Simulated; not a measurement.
# Band gap of CuCl (Nantokite) from density functionals to GW

Aim: the gap of CuCl (Nantokite) at several levels of theory on one structure, with the time that each takes.

Calculated with an electronic-structure code; density functionals, hybrids and G0W0, plane waves, PAW.

The database entry behind the starting cell differs from later determinations by our own check (0.1 to 0.3 % short, probably kX units), so it need not match the best structure at ambient conditions.

In doubt: one-shot GW on d or f shells is unsure (step 7), so the values of those runs are not to be relied on.

### 1. The starting structure

The structure is cubic, space group F-43m (No. 216). The conventional cell has a = 5.406 Å, b = 5.406 Å, c = 5.406 Å, α = 90.00°, β = 90.00°, γ = 90.00°. Nearest to Cu lie 4 Cl at 2.34 Å. Nearest to Cl lie 4 Cu at 2.34 Å. Farther neighbours and most contacts between anions are not listed.

The cell and positions come from the Crystallography Open Database and are kept as given unless a step says otherwise.

The logs state that the PAW files were generated under PBE.

### 2. LDA on the 8×8×8 mesh

This step: DFT, LDA, plane waves, PAW; PAW set soft_1.

Contents of input.yaml:

```yaml
crystal:
  lattice:
    - [0.0, 2.70285, 2.70285]
    - [2.70285, 0.0, 2.70285]
    - [2.70285, 2.70285, 0.0]
  atoms:
    - { symbol: Cu, position: [0.0, 0.0, 0.0] }
    - { symbol: Cl, position: [0.25, 0.25, 0.25] }
kpoints:
  mp_grid: { grid: [8, 8, 8] }
  band_path:
    path:
      - [0.0, 0.0, 0.0]
      - [-0.5, -0.5, 0.0]
      - [-0.375, -0.375, 0.25]
      - [-0.375, 0.0, 0.375]
      - [0.0, 0.0, 0.5]
      - [-0.5, -0.25, 0.25]
    npoints: 1
hamiltonian:
  xc: lda
  pseudopotentials: { kind: paw, paw: { folder: soft_1 }, xc_functional: pbe }
scf:
  occupations: { method: fixed }
  n_extra_bands: 4
output:
  eigenvalues: true
```

Launch:

```console
$ dft run input.yaml --threads 3 --pin off --max-ram 92160MiB --backend cuda --events-out ev --progress --plain --runs-dir out --devices 1 --max-vram 13GiB
```

Numbers of over 12 decimals in the logs are rounded to 6 here.

The program printed:

```text
scf.n_extra_bands = 4 over 13 filled bands (N_el = 26.0): the run solves 17 bands
GPUs: using 1 of 1 available (devices: 1).
Engine: dft, x86_64-unknown-linux-gnu
Pseudopotentials: kind: paw
Pseudopotential: Cu, paw, valence charge 19, recommended cutoff 420 eV (normal), soft_1/Cu.paw
Pseudopotential: Cl, paw, valence charge 7, recommended cutoff 420 eV (normal), soft_1/Cl.paw
Functional definition: SPW92
  exchange = slater_x
  correlation = pw_c
device memory: the entry about to start is reckoned to put 0.8 GiB on a device that reports 36.4 GiB free (of which the cap on the GPU budget leaves the run 13.0 GiB)
GPU FFT provider: cuFFT
GPU libraries: cuBLAS 13.8.2, cuFFT 12.4.0, cuSOLVER 12.3.4
Crystal: 2 atoms, lattice volume = 39.491 Å³
Basis set: ecut = 420 eV, 749 PW (Γ)
Bands: 17, of which v1, the nominal top of the filled ones, is band 13 counted from 1 (12 counted from 0)
Symmetry: 24 space group operations
Space group: F-43m (ITA 216), of the structure as read, at distance tolerance 3.4e-5 Å
k-points: 29 of 512 (time reversal used)
Non-local potential: Cu, projectors of the file, l = 0: 3, l = 1: 2, l = 2: 3, l = 3: 1
Non-local potential: Cl, projectors of the file, l = 0: 2, l = 1: 2, l = 2: 1
PAW form: soft (Blöchl's): semilocal exchange-correlation on the pseudo side does not see the compensation charge
PAW frozen core: Cu, regenerated for the run's functional, and the local potential with it (the file was generated under x = pbe(κ = 0.804, μ = 0.219515), c = pbe(β = 0.066725))
PAW frozen core: Cl, regenerated for the run's functional, and the local potential with it (the file was generated under x = pbe(κ = 0.804, μ = 0.219515), c = pbe(β = 0.066725))
PAW one-centre angular grid: Cu, 590 points (default); XC on 64 Gauss nodes
PAW one-centre angular grid: Cl, 110 points (default); XC on 64 Gauss nodes
Initial density: superposition of atomic densities (chi_scale 0.1, normalization cell, long waves kept (reshape's long-wave potential 0.00 eV rms))
Initial wavefunctions: pseudopotential atomic-orbital guess
GPU buffer pool allocated for 19683 grid points (all kernels)
GPU transforms: local potential and band sums: pruned to the plane-wave sphere, on 25×25×25
Functional: x = slater, c = lda
SCF iter   1: F=—  HF=-7601.295287 eV  |F-HF|=—  |Δ(HF+E_count)|=         —  Δρ=9.31e-2  dr2=3.17e0  ethr=3.10e-3  ⟨swp⟩=4.8  Hψ=2182  notcnv=0  defer=54
preconditioner: auto → none  [insulator: Δε(μ)=1.520 eV  Ē_g=11.313 eV  n_scr=14 (ndim 8)  ℏωp=25.1 eV  f_vac=0.098  ε∞_Penn≈5.9]
SCF iter   2: F=—  HF=-7601.509860 eV  |F-HF|=—  |Δ(HF+E_count)|=   2.15e-1  Δρ=1.64e-1  dr2=6.18e0  ethr=3.10e-3  ⟨swp⟩=3.7  Hψ=1346  notcnv=0  defer=42  recentre
SCF iter   3: F=—  HF=-7600.528464 eV  |F-HF|=—  |Δ(HF+E_count)|=   9.81e-1  Δρ=2.84e-2  dr2=3.05e-1  ethr=3.10e-3  ⟨swp⟩=2.9  Hψ=1245  notcnv=0  defer=51
SCF iter   4: F=—  HF=-7600.466507 eV  |F-HF|=—  |Δ(HF+E_count)|=   6.20e-2  Δρ=9.99e-3  dr2=1.05e-2  ethr=1.17e-3  ⟨swp⟩=2.3  Hψ=895  notcnv=0  defer=58
SCF iter   5: F=—  HF=-7600.482824 eV  |F-HF|=—  |Δ(HF+E_count)|=   1.63e-2  Δρ=9.00e-3  dr2=1.64e-2  ethr=4.04e-5  ⟨swp⟩=2.3  Hψ=1011  notcnv=0  defer=56
SCF iter   6: F=—  HF=-7600.482659 eV  |F-HF|=—  |Δ(HF+E_count)|=   1.65e-4  Δρ=4.51e-4  dr2=5.46e-5  ethr=4.04e-5  ⟨swp⟩=2.0  Hψ=698  notcnv=0  defer=56
SCF iter   7: F=—  HF=-7600.482639 eV  |F-HF|=—  |Δ(HF+E_count)|=   2.00e-5  Δρ=1.67e-4  dr2=1.07e-5  ethr=2.10e-7  ⟨swp⟩=2.0  Hψ=725  notcnv=0  defer=46
SCF iter   8: F=—  HF=-7600.482638 eV  |F-HF|=—  |Δ(HF+E_count)|=   1.82e-6  Δρ=3.38e-5  dr2=3.45e-7  ethr=4.10e-8  ⟨swp⟩=2.4  Hψ=672  notcnv=0  defer=51
SCF iter   9: F=-7600.482637 eV  HF=-7600.482637 eV  |F-HF|=3.36e-9  |Δ(HF+E_count)|=   6.12e-8  Δρ=4.13e-6  dr2=6.03e-9  ethr=3.85e-10  ⟨swp⟩=4.8  Hψ=2154  notcnv=0
SCF 1 converged in 9 iterations: F = -7600.482637 eV  dr2 = 6.03e-9
[...]
device memory: the entry about to start is reckoned to put 0.7 GiB on a device that reports 39.1 GiB free (of which the cap on the GPU budget leaves the run 13.0 GiB)
NSCF: frozen V_eff on 6 k-points
SCF converged after 9 iterations
Free energy (F): -7600.482637 eV
Harris-Foulkes:  -7600.482637 eV  (|F-HF|=3.36e-9)
Internal energy: -7600.482637 eV  (E = F + TS)
E sigma→0 (E₀):  -7600.482637 eV
Fermi energy:    6.857859 eV
--- Per-component energies (eV) ---
  E_band       = -528.212228
  E_kinetic    = 412.632459
  E_local      = -6313.144479  (includes V_loc(G=0)·N_el)
  E_nonlocal   = 941.985754
  E_hartree    = 2698.069782
  E_xc         = -172.230460
  E_vxc        = -201.541934  (∫ρ·V_xc dr)
  E_paw        = -2380.637039  (= ΣΔE_a)
  E_vpaw       = -764.291039  (= ΣTr[D̂ρ^β])
  E_aug_tail   = 0.001033  (compensation charges beyond the density's cutoff)
  E_ewald      = -2787.799838
  E_core_change = 0.640153  (= ΣΔE_core)
  E_smearing   = -0.000000  (= −TS)
  E_closure    = -0.000000  (closes the sum)
  Σ components = -7600.482637   (vs F -7600.482637, Δ=0.00e0)
--- Band table (eV; the first three rows and the last of 29) ---
  k-point 0: bands = [... 9 lower, 5.3012, 6.8579, 6.8579, 6.8579, 7.2611, 13.4481, 13.4481, 13.4481]
  k-point 1: bands = [... 9 lower, 5.2920, 6.4495, 6.7814, 6.7814, 7.9597, 13.0961, 13.6490, 13.6490]
  k-point 2: bands = [... 9 lower, 5.2921, 5.9684, 6.5907, 6.5907, 8.9527, 12.7718, 13.9557, 13.9557]
  k-point 28: bands = [... 9 lower, 5.2062, 5.4756, 5.6787, 6.0257, 11.8204, 12.0272, 14.1486, 14.4712]
```

Elapsed: 8.5 s, on 1 × NVIDIA H100 80GB HBM3 (shared by 6 runs) with 3 threads of AMD EPYC 7R13 (Zen 3), shared host; peak memory 0.86 GiB; 3.2 s of CPU time.

This step gave:

```yaml
gap: 0.4032 eV
valence_top_at: Γ
conduction_bottom_at: Γ
least_direct_gap: 0.4032 eV
```

Over mesh and listed points the gap is 0.403 eV, direct, at k = Γ. The program's warnings for this run: metallic iterate.

### 3. PBE on the 8×8×8 mesh

Levels along a band path and on the mesh show where this functional puts the band edges.

This step: DFT, PBE, plane waves, PAW; PAW set soft_1.

Contents of input.yaml:

```yaml
crystal:
  lattice:
    - [0.0, 2.70285, 2.70285]
    - [2.70285, 0.0, 2.70285]
    - [2.70285, 2.70285, 0.0]
  atoms:
    - { symbol: Cu, position: [0.0, 0.0, 0.0] }
    - { symbol: Cl, position: [0.25, 0.25, 0.25] }
kpoints:
  mp_grid: { grid: [8, 8, 8] }
  band_path:
    path:
      - [[0.0, 0.0, 0.0], [-0.5, -0.5, 0.0], [-0.375, -0.375, 0.25]]
      - [[-0.375, 0.0, 0.375], [0.0, 0.0, 0.0], [0.0, 0.0, 0.5], [-0.5, -0.25, 0.25], [-0.5, -0.5, 0.0]]
    npoints: 10
hamiltonian:
  xc: pbe
  pseudopotentials: { kind: paw, paw: { folder: soft_1 } }
scf:
  occupations: { method: fermi_dirac, width: 0.02 }
  n_extra_bands: 4
output:
  eigenvalues: true
  write_density: true
  write_potential: true
  elf: true
  volumetric_format: npy
```

The program printed:

```text
[...]
GPUs: using 1 of 1 available (devices: 1).
[...]
GPU FFT provider: cuFFT
GPU libraries: cuBLAS 13.8.2, cuFFT 12.4.0, cuSOLVER 12.3.4
Crystal: 2 atoms, lattice volume = 39.491 Å³
Basis set: ecut = 420 eV, 749 PW (Γ)
Bands: 17, of which v1, the nominal top of the filled ones, is band 13 counted from 1 (12 counted from 0)
Symmetry: 24 space group operations
[...]
k-points: 29 of 512 (time reversal used)
[...]
GPU buffer pool allocated for 19683 grid points (all kernels)
[...]
SCF iter   1: F=—  HF=-7706.286022 eV  |F-HF|=—  |Δ(HF+E_count)|=         —  Δρ=1.02e-1  dr2=3.37e0  ethr=3.10e-3  ⟨swp⟩=5.6  Hψ=2695  notcnv=0
[...]
SCF iter  10: F=-7705.438248 eV  HF=-7705.438248 eV  |F-HF|=5.48e-9  |Δ(HF+E_count)|=   7.04e-8  Δρ=4.90e-6  dr2=5.76e-9  ethr=3.85e-10  ⟨swp⟩=3.7  Hψ=1561  notcnv=0
SCF 1 converged in 10 iterations: F = -7705.438248 eV  dr2 = 5.76e-9
[...]
NSCF: frozen V_eff on 62 k-points, pencils in batches of 32, up to order 76
SCF converged after 10 iterations
Free energy (F): -7705.438248 eV
[...]
Internal energy: -7705.438248 eV  (E = F + TS)
E sigma→0 (E₀):  -7705.438248 eV
Fermi energy:    7.576662 eV
[...]
--- Band table (eV; the first three rows and the last of 29) ---
  k-point 0: bands = [... 9 lower, 5.7970, 7.2934, 7.2934, 7.2934, 7.8351, 13.9404, 13.9404, 13.9404]
  k-point 1: bands = [... 9 lower, 5.7880, 6.9217, 7.2202, 7.2202, 8.4989, 13.6083, 14.1394, 14.1394]
  k-point 2: bands = [... 9 lower, 5.7887, 6.4517, 7.0365, 7.0365, 9.4948, 13.3035, 14.4425, 14.4425]
  k-point 28: bands = [... 9 lower, 5.7048, 5.9724, 6.1718, 6.5042, 12.3308, 12.4976, 14.6883, 15.0641]
```

It took 6.5 s on 1 × NVIDIA H100 80GB HBM3 (shared by 6 runs) with 3 threads; peak memory 0.91 GiB; 3.8 s of CPU time.

This step gave:

| Property | Result |
| --- | --- |
| filled bands | 13 |
| gap | 0.5417 eV |
| valence top at | Γ |
| conduction bottom at | Γ |
| least direct gap | 0.5417 eV |

Over mesh and path the gap is 0.542 eV, direct, at k = Γ. PBE against LDA: 0.542 − 0.403 = +0.139 eV, with the same mesh, files and cutoff, and both edges at the same k points.

### 4. HSE06 on the 6×6×6 mesh

HSE06 mixes in a quarter of exact exchange at short range.

This step: DFT, HSE06, plane waves, PAW; PAW set soft_1.

Contents of input.yaml:

```yaml
crystal:
  lattice:
    - [0.0, 2.70285, 2.70285]
    - [2.70285, 0.0, 2.70285]
    - [2.70285, 2.70285, 0.0]
  atoms:
    - { symbol: Cu, position: [0.0, 0.0, 0.0] }
    - { symbol: Cl, position: [0.25, 0.25, 0.25] }
kpoints:
  mp_grid: { grid: [6, 6, 6] }
  band_path:
    path:
      - [0.0, 0.0, 0.0]
      - [-0.5, -0.5, 0.0]
      - [-0.375, -0.375, 0.25]
      - [-0.375, 0.0, 0.375]
      - [0.0, 0.0, 0.5]
      - [-0.5, -0.25, 0.25]
    npoints: 1
hamiltonian:
  xc: hse06
  pseudopotentials: { kind: paw, paw: { folder: soft_1 } }
scf:
  occupations: { method: fixed }
  n_extra_bands: 4
output:
  eigenvalues: true
```

The program printed:

```text
[...]
GPUs: using 1 of 1 available (devices: 1).
[...]
davidson cushion auto → on  (no smearing: the cushion is to keep the highest requested band from converging to the state above it; pin scf.eigensolver.cushion to override)
[...]
GPU FFT provider: cuFFT
GPU libraries: cuBLAS 13.8.2, cuFFT 12.4.0, cuSOLVER 12.3.4
Crystal: 2 atoms, lattice volume = 39.491 Å³
Basis set: ecut = 420 eV, 749 PW (Γ)
[...]
Internal energy: -7705.535525 eV  (E = F + TS)
E sigma→0 (E₀):  -7705.535525 eV
Fermi energy:    6.007589 eV
[...]
--- Band table (eV; the first three rows and the last of 16) ---
  k-point 0: bands = [... 9 lower, 4.1631, 6.0076, 6.0076, 6.0076, 8.3699, 14.6432, 14.6432, 14.6432]
  k-point 1: bands = [... 9 lower, 4.1514, 5.3991, 5.8545, 5.8545, 9.3645, 14.1207, 14.9834, 14.9834]
  k-point 2: bands = [... 9 lower, 4.1796, 4.6108, 5.5299, 5.5299, 10.5817, 14.1232, 15.1632, 15.1632]
  k-point 15: bands = [... 9 lower, 4.1156, 4.3578, 4.5490, 4.9300, 12.1307, 13.1114, 15.9041, 16.3279]
[key lines of the parts left out:]
Free energy (F): -7705.535525 eV
```

Elapsed: 24 s, on 1 × NVIDIA H100 80GB HBM3 (shared by 6 runs) with 3 threads; peak memory 1.1 GiB; 17 s of CPU time.

This step gave:

```
gap                     : 2.362 eV
valence top at          : Γ
conduction bottom at    : Γ
least direct gap        : 2.362 eV
exact-exchange fraction : 0.25
```

Over mesh and listed points the gap is 2.362 eV, direct, at k = Γ. HSE06 against PBE: 2.362 − 0.542 = +1.820 eV. The runs also differ in mesh (8×8×8 and 6×6×6), so how much of this comes from the functional alone is not known. The program's warnings for this run: metallic iterate.

### 5. PBE0 on the 6×6×6 mesh

PBE0 mixes in a quarter of exact exchange at all distances.

This step: DFT, PBE0, plane waves, PAW; PAW set soft_1.

Edit input.yaml of step 4 so:

```diff
@@ -20,3 +20,3 @@
 hamiltonian:
-  xc: hse06
+  xc: pbe0
   pseudopotentials: { kind: paw, paw: { folder: soft_1 } }
```

The program printed:

```text
[...]
GPUs: using 1 of 1 available (devices: 1).
[...]
GPU FFT provider: cuFFT
GPU libraries: cuBLAS 13.8.2, cuFFT 12.4.0, cuSOLVER 12.3.4
Crystal: 2 atoms, lattice volume = 39.491 Å³
Basis set: ecut = 420 eV, 749 PW (Γ)
Bands: 17, of which v1, the nominal top of the filled ones, is band 13 counted from 1 (12 counted from 0)
Symmetry: 24 space group operations
[...]
k-points: 16 of 216 (time reversal used)
[...]
Internal energy: -7705.849235 eV  (E = F + TS)
E sigma→0 (E₀):  -7705.849235 eV
Fermi energy:    5.606791 eV
[...]
--- Band table (eV; the first three rows and the last of 16) ---
  k-point 0: bands = [... 9 lower, 3.7376, 5.6068, 5.6068, 5.6068, 8.6822, 15.0054, 15.0054, 15.0054]
  k-point 1: bands = [... 9 lower, 3.7255, 4.9870, 5.4511, 5.4511, 9.6912, 14.4782, 15.3479, 15.3479]
  k-point 2: bands = [... 9 lower, 3.7534, 4.1868, 5.1215, 5.1215, 10.9222, 14.4767, 15.5285, 15.5285]
  k-point 15: bands = [... 9 lower, 3.6891, 3.9322, 4.1261, 4.5122, 12.4713, 13.4802, 16.2628, 16.6936]
[key lines of the parts left out:]
Free energy (F): -7705.849235 eV
```

Wall time 15 s (1 × NVIDIA H100 80GB HBM3 (shared by 6 runs) with 3 threads); peak memory 1.1 GiB.

This step gave:

```yaml
gap: 3.075 eV
valence_top_at: Γ
conduction_bottom_at: Γ
least_direct_gap: 3.075 eV
exact_exchange_fraction: 0.25
```

Over mesh and listed points the gap is 3.075 eV, direct, at k = Γ. PBE0 against HSE06: 3.075 − 2.362 = +0.713 eV, with the same mesh, files and cutoff, and both edges at the same k points. The program's warnings for this run: metallic iterate.

### 6. DDH-PBE0 on the 6×6×6 mesh

The input asks for a share of exact exchange of one over the crystal's ε∞, which the program works out first.

This step: DFT, dielectric-dependent PBE0 (fraction 1/eps_inf of PBE), plane waves, PAW; PAW set soft_1.

Edit input.yaml of step 5 so:

```diff
@@ -8,2 +8,3 @@
     - { symbol: Cl, position: [0.25, 0.25, 0.25] }
+  host: atoms
 kpoints:
@@ -20,3 +21,6 @@
 hamiltonian:
-  xc: pbe0
+  xc:
+    exchange: pbe
+    correlation: pbe
+    exx: { coeff: inverse_dielectric }
   pseudopotentials: { kind: paw, paw: { folder: soft_1 } }
```

The program printed:

```text
[...]
the fraction of exact exchange is that of a crystal of Cu1Cl1
GPUs: using 1 of 1 available (devices: 1).
[...]
a weight of exact exchange comes from the crystal, and the text's number only plans the run
Solving k-mesh 4×4×4 for the fraction of exact exchange
[...]
Internal energy: -7705.727790 eV  (E = F + TS)
E sigma→0 (E₀):  -7705.727790 eV
Fermi energy:    6.022183 eV
[...]
--- Band table (eV; the first three rows and the last of 16) ---
  k-point 0: bands = [... 9 lower, 4.2469, 6.0222, 6.0222, 6.0222, 8.4750, 14.7501, 14.7501, 14.7501]
  k-point 1: bands = [... 9 lower, 4.2348, 5.4270, 5.8733, 5.8733, 9.4820, 14.2318, 15.0870, 15.0870]
  k-point 2: bands = [... 9 lower, 4.2631, 4.6788, 5.5565, 5.5565, 10.6874, 14.2442, 15.2763, 15.2763]
  k-point 15: bands = [... 9 lower, 4.1961, 4.4363, 4.6329, 4.9900, 12.2983, 13.1918, 16.0422, 16.4300]
[key lines of the parts left out:]
Free energy (F): -7705.727790 eV
```

Elapsed: 34 s, on 1 × NVIDIA H100 80GB HBM3 (shared by 6 runs) with 3 threads; peak memory 1.3 GiB.

This step gave:

```
gap                     : 2.453 eV
valence top at          : Γ
conduction bottom at    : Γ
least direct gap        : 2.453 eV
exact-exchange fraction : 0.1900
```

Over mesh and listed points the gap is 2.453 eV, direct, at k = Γ. DDH-PBE0 against PBE0: 2.453 − 3.075 = −0.622 eV, with the same mesh, files and cutoff, and both edges at the same k points. The program's warnings for this run: metallic iterate.

### 7. G0W0@PBE, 6×6×6 mesh, 253 empty bands, screening to 200 eV, PAW set soft_1 files

G0W0 replaces the xc potential by a self-energy built once from the orbitals of the start. Levels are corrected in the window of bands that the input names, at points of the mesh.

This step: G0W0 on PBE, plane waves, PAW; PAW set soft_1.

Contents of input.yaml:

```yaml
crystal:
  lattice:
    - [0.0, 2.70285, 2.70285]
    - [2.70285, 0.0, 2.70285]
    - [2.70285, 2.70285, 0.0]
  atoms:
    - { symbol: Cu, position: [0.0, 0.0, 0.0] }
    - { symbol: Cl, position: [0.25, 0.25, 0.25] }
kpoints:
  mp_grid: { grid: [6, 6, 6] }
hamiltonian:
  xc: pbe
  pseudopotentials: { kind: paw, paw: { folder: soft_1 } }
scf:
  occupations: { method: fixed }
gw:
  n_empty_bands: 253
  ecut_chi: 200.0
  qp_bands: [v2, c2]
  qp_kpoints: band_edges
  screening: { model: contour_deformation }
```

The program printed:

```text
GPUs: using 1 of 1 available (devices: 1).
[...]
GPU FFT provider: cuFFT
GPU libraries: cuBLAS 13.8.2, cuFFT 12.4.0, cuSOLVER 12.3.4
Crystal: 2 atoms, lattice volume = 39.491 Å³
Basis set: ecut = 420 eV, 749 PW (Γ)
Bands: 17, of which v1, the nominal top of the filled ones, is band 13 counted from 1 (12 counted from 0)
Symmetry: 24 space group operations
[...]
k-points: 16 of 216 (time reversal used)
[...]
9    15     11.8519    -9.3425    -4.5642   -14.3501  0.7117    12.3813    12.2953  root ?
    12    12      6.1874   -44.2505     8.4008   -34.9663  0.6138     5.4447     5.3040  root ?
    12    13      6.1874   -44.2505     8.4008   -34.9663  0.6138     5.4447     5.3040  root ?
    12    14     10.7171   -10.8876    -3.1862   -14.2602  0.7225    10.9096    10.9035  root
    12    15     11.7349   -10.9217    -4.3772   -15.7500  0.7083    12.2806    12.1861  root ?
[key lines of the parts left out:]
SCF converged after 9 iterations
Free energy (F): -7705.437389 eV
Fermi energy:    7.295046 eV
```

Wall time 24 s (1 × NVIDIA H100 80GB HBM3 (shared by 6 runs) with 3 threads); peak memory 1.3 GiB.

This step gave:

```
bands summed                                    : 266
RPA ε∞ on this mesh (eigenvalues)               : 7.162, 7.162, 7.162
plane waves in the screening matrix             : 259
G0W0 gap over the corrected points              : 1.608 eV
k of the valence top                            : 0, 0, 0
k of the conduction bottom                      : 0, 0, 0
starting gap on the mesh                        : 0.5408 eV
Z at the valence top                            : 0.6460
Z at the conduction bottom                      : 0.7334
least direct G0W0 gap over the corrected points : 1.608 eV
```

Over 10 of 16 irreducible mesh points the G0W0 gap is 1.608 eV, direct, at k = Γ. The PBE gap of this run on the mesh is 0.541 eV. The two states that bound the G0W0 gap lie that far apart at the start, so the correction of the gap is 1.608 − 0.541 = +1.067 eV. The program's warnings for this run: metallic iterate. The program marks 27 of the 40 corrected levels as in doubt (energies apart, Σc rises), among them the valence top.

(Continued in part 2 of 2.)

[Paths, hosts, dates, memory and timing lines, banners, echoed tables and standing remarks are left out of the program output.]

[Logs are printed without paths, hosts, clocks, repeated set-up lines and the standing remarks that a program may print on its own settings, such as how far it seeks lower states.]

[Runs of the session that timed out or met a known fault of the program may be left out.]

[Cells called generated may have been cut or substituted from an entry of the Crystallography Open Database or the Materials Project.]

[Hosts, paths, dates, database ids (printed as entryN), source tags and the programs' standing remarks are cut or masked in the printed files.]

[Where an RPA ε∞ is given, it is that of the G0W0 mesh and is not shown converged in it. Names of k-points follow the symmetry that the program found, which can be lower than the space group named. Band edges on a path are those of the sampled points; other points can move an edge, and change direct to indirect where valleys lie close.]

[Hybrid gaps are those of their k-mesh and are not shown converged in it.]
